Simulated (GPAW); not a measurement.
Two runs on InSe (R3m).

The database entry behind the starting cell differs from later determinations by our own check (c about 1.5 % long), so it need not match the best structure at ambient conditions.

```cif
data_structure
_symmetry_space_group_name_H-M 'P 1'
_symmetry_Int_Tables_number 1
_cell_length_a 8.7503
_cell_length_b 8.7503
_cell_length_c 8.7503
_cell_angle_alpha 26.425
_cell_angle_beta 26.425
_cell_angle_gamma 26.425
_cell_volume 116.95
loop_
_atom_site_label
_atom_site_type_symbol
_atom_site_fract_x
_atom_site_fract_y
_atom_site_fract_z
_atom_site_occupancy
In1 In 0.00000 0.00000 0.00000 1
In2 In 0.11140 0.11140 0.11140 1
Se3 Se 0.61650 0.61650 0.61650 1
Se4 Se 0.82810 0.82810 0.82810 1
```

The cell and positions come from the Crystallography Open Database and are kept as given unless a step says otherwise.

The first (GPAW, G0W0 on LDA, PAW, 4×4×4 mesh, 249 bands, screening to 96 eV, Godby-Needs plasmon pole) moved the gap on the mesh from 0.21 eV to 1.04 eV.

**Question.** What gap does the second give (GPAW, G0W0 on LDA, PAW, 4×4×4 mesh, 249 bands, screening to 96 eV, full frequency, Hilbert transform)?

1.02 eV, that is −0.02 eV from the first. These two treatments agree here; that need not hold for other pole counts or grids.

These stock PAW sets were not made for GW; the filled d or f shell of Se lies in the frozen core, which bears on start and correction.

In the G0W0 run levels were corrected at 2 k points alone, so a gap called «on the mesh» is the least over those, and an edge elsewhere would be missed.

Wall times in the study that this comes from, which may hold more runs than are used here (GPAW, LDA, InSe, 4 atoms, cutoff 450 eV), all on 8 MPI ranks of AMD EPYC 9R45 (Zen 5), shared host:

| run | k-mesh | bands | screening cutoff | frequencies | wall time |
| --- | --- | --- | --- | --- | --- |
| SCF | 8×8×8 | – | – | – | 20 s |
| states at fixed density | 4×4×4 | 547 | – | – | 23 s |
| G0W0 | 4×4×4 | 249 | 96 eV | plasmon pole | 3.7 min |
| G0W0 | 4×4×4 | 249 | 96 eV | full frequency | 4.2 min |

Each time is that of one step. Some steps read the files of earlier runs, which need not all be listed here.

[Paths, hosts, dates, memory and timing lines, banners, echoed tables and standing remarks are left out of the program output.]

[Logs are printed without paths, hosts, clocks, repeated set-up lines and the standing remarks that a program may print on its own settings, such as how far it seeks lower states.]

[Runs of the session that timed out or met a known fault of the program may be left out.]

[Hosts, paths, dates, database ids (printed as entryN), source tags and the programs' standing remarks are cut or masked in the printed files.]
